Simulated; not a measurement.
# Ta_Al (−1) in a 54-atom cell of AlN (F-43m), part 2 of 2

Wanted: the geometry of Ta_Al at charge −1 in AlN (F-43m), and the states that it brings. We take a cell of 54 host atoms with 1 Al taken out and 1 Ta put in.

Plane-wave PAW DFT, r2SCAN; relaxation and single points of a defect supercell at fixed charge in a uniform background.

So far: The starting structure; Geometry, r2SCAN.

### 3. Single point

Level of this step: plane-wave PAW DFT, r2SCAN; single point of a charged defect supercell on the structure relaxed with r2SCAN; PAW set soft_1.

Defect states can disperse in a cell of this size, so the energy is taken again at a 2×2×2 shifted mesh, on the relaxed structure. This run also reports how far each state near the gap is spread, and the spin density at the nuclei.

The sampling is now a 2×2×2 shifted mesh.

The input, qm1_M1.point/input.yaml:

```yaml
crystal:
  checkpoint: "../qm1_M1.relax.run"
  host: checkpoint
total_charge: -1
basis:
  ecutwfc: 500
  xc_grid: 2
hamiltonian:
  xc: r2scan
  pseudopotentials: { kind: paw, paw: { folder: soft_1 } }
kpoints:
  mp_grid: { grid: [2, 2, 2], shift: [0.5, 0.5, 0.5] }
magnetization:
  spin_polarized: true
  initial_magnetization: 1
  spin_locking: { lock_magnetization: hard }
scf:
  occupations: { method: fermi_dirac, width: 0.01 }
  max_iter: 60
output:
  forces: true
  eigenvalues: true
  charged_corrections:
    epsilon: 4.64
    static_epsilon: 8.51
    defect_position: [0.333333, 0.666667, 0.666667]
  eigenstates: { localisation: true }
  populations: true
  efg: {}
checkpoint:
  read: "../qm1_M1.relax.run"
  write: "../qm1_M1.point.run"
  compress: false
  write_wavefunctions: false
  write_every: 100000
```

On the command line:

```
dft run input.yaml --threads 4 --pin off --max-ram 7536MiB --backend cpu --events-out ev --progress --plain --runs-dir out
```

Numbers of over 12 decimals in the logs are rounded to 6 here.

What it wrote:

```text
[...]
crystal.checkpoint: the structure is that of <dir>, a `relax` run, at its step 11: its result, under r2scan at a charge of -1 e; 54 atoms read, 0 with a starting moment; crystal.structure_sha256 for this input is
Ta: output.efg is read without spin–orbit coupling, which moves field gradients at and beside such atoms by some per cent and up to a factor of two; PAW files take it under magnetization.noncollinear and magnetization.spin_orbit
[...]
Crystal: 54 atoms, lattice volume = 563.102 Å³
Basis set: ecut = 500 eV, 14331 PW (Γ), exchange–correlation on 144×144×144 points (8 copies of the dense FFT grid, shifted against one another)
Bands: 168, of which v1, the nominal top of the filled ones, is band 114 counted from 1 (113 counted from 0)
Symmetry: 1 space group operations
[...]
k-points: 4 of 8 (time reversal used)
[...]
Stability of the state it starts from, as read at its close in the collinear treatment: not read, because the mixer in use, unlike msr1, does not test its closes by its own steps (another_mixer); its run was given moments
Starting moments: Σ|m| = 1 μB on 54 of 54 sites; this step starts from the density that it was given
[...]
SCF iter  10: F=-34456.866074 eV  HF=-34456.866074 eV  |F-HF|=2.08e-9  |Δ(HF+E_count)|=   9.17e-8  Δρ=1.74e-6 (↑1.73e-6 ↓1.74e-6)  dr2=5.24e-8  dr2_τ=6.04e-10  dr2_m=6.54e-10  M=1.000 μB ∫|m|=2.390 μB  ethr=4.41e-11  ⟨swp⟩=8.9  Hψ=5208  notcnv=0
SCF 1 converged in 10 iterations: F = -34456.866074 eV  dr2 = 5.24e-8
[...]
this state was not tested for a lower state beside it, because the mixer in use, unlike msr1, does not test its closes by its own steps (another_mixer; see scf.mixing.algorithm and scf.lower_state_search)
SCF converged after 10 iterations
Magnetization: 1.0000 μB (114.0000 up, 113.0000 down)
Absolute magnetization: 2.4077 μB (∫|ρ↑−ρ↓|, with the PAW one-centre terms)
[...]
Per-site moments (μB) at R_I (Å): [(0.00128607, 0.776236), (0.000715975, 0.775544), (-0.000157878, 0.774968), [... 51 left out ...]
Free energy (F): -34456.866074 eV
[...]
Internal energy: -34456.866074 eV  (E = F + TS)
E sigma→0 (E₀):  -34456.866074 eV
Fermi energy:    10.944824 (↑ 10.998878, ↓ 10.848318) eV
[...]
--- Forces (eV/Å), atoms counted from 1 ---
  atom   1  Al     0.05850109     0.01175792     0.01294011
  atom   2  N     -0.02275516    -0.00878783    -0.00949776
  [... 15 atoms left out ...]
  atom  18  N     -0.03720872    -0.06705126    -0.07631908
  [... 2 atoms left out ...]
  atom  21  Al    -0.01406774    -0.06318332     0.07803504
  [... 3 atoms left out ...]
  atom  25  Al    -0.00630380     0.09458233    -0.06682478
  [... 3 atoms left out ...]
  atom  29  Al    -0.03705485     0.10051808    -0.08056863
  atom  30  N      0.08578096    -0.20261029    -0.08415263
  atom  31  Al     0.11760114     0.07084509     0.00320218
  [... 1 atom left out ...]
  atom  33  Al    -0.03601140    -0.07854266     0.09604426
  atom  34  N      0.08718298    -0.08848042    -0.19273950
  atom  35  Ta    -0.23091270     0.48317405     0.49517508
  atom  36  N      0.01678715    -0.15203741    -0.14413998
  [... 18 atoms left out ...]
  max |Σ_I F_I| component: 1.69e-2 eV/Å
--- PAW observables at the nuclei: V_zz in 10²¹ V/m², potentials from the cell's mean, atoms counted from 1 ---
  [... 34 lines on atoms farther from the defect left out ...]
  atom  18  N  V_zz =    -3.429610   η = 0.0069   by run symmetry: allowed
            electrostatic potential = -516.831948 V   contact ρ = 1412.171341 e/Å³   contact ρ_s (e/Å³): all electrons +0.053935, valence +0.034634
  [... 4 lines on atoms farther from the defect left out ...]
  atom  21  Al V_zz =    -0.413323   η = 0.8692   by run symmetry: allowed
[...]
atom  25  Al V_zz =    -0.423373   η = 0.8504   by run symmetry: allowed
[...]
atom  29  Al V_zz =    +0.421385   η = 0.8813   by run symmetry: allowed
[...]
atom  30  N  V_zz =    -0.576653   η = 0.8221   by run symmetry: allowed
[...]
atom  31  Al V_zz =    -0.413824   η = 0.9022   by run symmetry: allowed
[...]
atom  33  Al V_zz =    +0.412032   η = 0.9063   by run symmetry: allowed
[...]
atom  34  N  V_zz =    -0.576003   η = 0.8297   by run symmetry: allowed
[...]
atom  35  Ta V_zz =   -16.908425   η = 0.0066   by run symmetry: allowed
[...]
atom  36  N  V_zz =    +0.545268   η = 0.9472   by run symmetry: allowed
[...]
--- Charged-cell corrections in eV (Makov–Payne, q = -1.000 e, ε = 4.640 of the electrons, 8.510 with the ions) ---
[...]
E_corr1          = +0.542727  (monopole, q²α_M/2εL)
  F Makov-Payne    = n/a  (the rows are of the electrons' constant alone; dft place-levels tells what screens the charge)
[...]
--- Band table (eV; the first three rows and the last of 8) ---
[...]
[... further k-points left out ...]
--- Löwdin populations: 54 sites ---
  site symbol       q [e]    m [muB]
     0     Al      1.8975     0.0080
     1      N      6.0601     0.0008
  [... 15 atoms left out ...]
    17      N      5.8934    -0.0097
  [... 2 atoms left out ...]
    20     Al      1.9483     0.0486
  [... 3 atoms left out ...]
    24     Al      1.9486     0.0489
  [... 3 atoms left out ...]
    28     Al      1.9525    -0.0447
    29      N      5.9891     0.0608
    30     Al      1.9496     0.0513
  [... 1 atom left out ...]
    32     Al      1.9524    -0.0445
    33      N      5.9890     0.0611
    34     Ta     11.8943     0.4769
    35      N      5.9859    -0.0209
  [... 18 atoms left out ...]
  spilling = 0.008596 (of n_electrons = 227.000000)
```

Wall time 2 min (4 threads of Arm Neoverse V1, shared host); peak memory 3.1 GiB; 7.5 min of CPU time.

Under r2SCAN at a 2×2×2 shifted mesh the largest force component on this structure is 0.50 eV/Å, so it isn't at rest in these settings.

States next to the filling edge at the first k-point, on the run's own zero (eigenstates.tsv). The participation number counts the atoms that a state is spread over, of 54; bands count from 0.

```csv
spin,band,energy (eV),occupation,participation,largest share on,share
down,107,6.738,1.00,25.8,N24,0.06
down,108,6.801,1.00,26.8,N20,0.09
down,109,6.834,1.00,27.2,N20,0.08
down,110,7.005,1.00,21.7,N24,0.10
down,111,7.011,1.00,25.0,N32,0.08
down,112,10.406,1.00,8.0,Ta35,0.31
down,113,11.581,0.00,7.7,Ta35,0.34
down,114,11.648,0.00,5.4,Ta35,0.41
down,115,11.965,0.00,9.9,Ta35,0.29
down,116,12.253,0.00,8.9,Ta35,0.31
down,117,12.316,0.00,46.9,N10,0.03
up,108,6.781,1.00,26.2,N20,0.08
up,109,6.810,1.00,26.5,N20,0.09
up,110,6.992,1.00,20.4,N24,0.10
up,111,6.999,1.00,23.7,N32,0.09
up,112,10.351,1.00,9.1,Ta35,0.29
up,113,10.387,1.00,6.4,Ta35,0.37
up,114,11.556,0.00,5.2,Ta35,0.42
up,115,11.768,0.00,4.9,Ta35,0.43
up,116,11.853,0.00,12.5,Ta35,0.25
up,117,12.318,0.00,47.2,Al11,0.03
up,118,12.522,0.00,42.6,Al9,0.05
```

Under r2SCAN at the first k-point of a 2×2×2 shifted mesh, the highest filled state is spin down, spread over 8 of 54 atoms, and the lowest empty one, 1.15 eV above it, is spin up, spread over 5 of 54 atoms.

Löwdin populations of the atoms near the centre, and their excess over far atoms of the same element, which can also hold differences between inequivalent host sites (the log counts sites from 0):

```csv
atom,distance from the centre (Å),electrons,excess
Ta35,0.26,11.894,-
N30,2.00,5.989,-0.069
N36,2.01,5.986,-0.072
N34,2.02,5.989,-0.069
N18,2.16,5.893,-0.165
Al25,3.05,1.949,0.048
Al29,3.06,1.953,0.052
Al31,3.06,1.950,0.049
```

The largest moments in the atoms' spheres: Ta35 0.14, N34 0.03, N30 0.03, N8 0.02, N4 0.02, N14 0.02 μB.

From the caveats of place-levels on the r2SCAN run of this state at a 2×2×2 shifted mesh, each cut to its opening words:

- charge −1 (1 μB): its alignment with the host at atomic sites is doubtful: the mean over the far sites moves by +0.1518 eV from their farther parts to their nearer, more than [...]
- charge −1 (1 μB): flagged: stability check not made

### 4. Summary of results

```
charge                                                                 : −1
total moment                                                           : 1.00 μB, locked in the input
energy gained in the first finished relaxation of this state as set up : 3.14 eV, from the randomly displaced start
largest displacement from the ideal sites                              : 0.27 Å
neighbours of Ta35                                                     : N 1.91, N 2.11, N 2.12, N 2.12, Al 2.92, Al 2.93, Al 2.93 Å
move of Ta35 off its site                                              : 0.25 Å
highest filled state at the first k-point                              : spin down, spread over 8 of 54 atoms
lowest empty state at the first k-point                                : 1.15 eV above it, spin up, spread over 5 of 54 atoms
```

In words: At charge −1 the cell relaxes by 3.14 eV from its start (a figure that depends in part on that start) in its first finished relaxation; after the last one (r2SCAN) atoms stand up to 0.27 Å from the ideal sites; at the first k-point the highest filled state is spread over 8 of 54 atoms and the lowest empty one lies 1.15 eV above it. place-levels (r2SCAN) holds charge −1 at 1 μB, and puts (0/−1) at 3.92 eV above the valence top, with a gap of 3.92 eV. The energy fell by 3.135 eV from the randomly displaced start; against the sites as typed, N18 ends farthest off, by 0.27 Å, once the mean shift is taken out. Against a neutral run at the same places, place-levels reads the difference in charge as narrow (1.26 Å where it is widest against the cell, wide from 1.31 Å); the carrier so read can be that of either run. Keep in mind: r2SCAN makes the gap too small and tends to spread out bound carriers; spin–orbit coupling, which can matter with heavy atoms, is left out; force components of up to 0.50 eV/Å remain in a run at the final settings.

[Logs are printed without paths, hosts, clocks, repeated set-up lines and the standing remarks that a program may print on its own settings, such as how far it seeks lower states.]

[Hosts, paths, dates, database ids (printed as entryN), source tags and the programs' standing remarks are cut or masked in the printed files.]

[A defect's name tells the site on which it was built; relaxed atoms can leave that site.]

[For some hosts the program warned that the k-mesh of the response run may be too coarse for force constants and the static dielectric constant; such warnings are not shown here.]
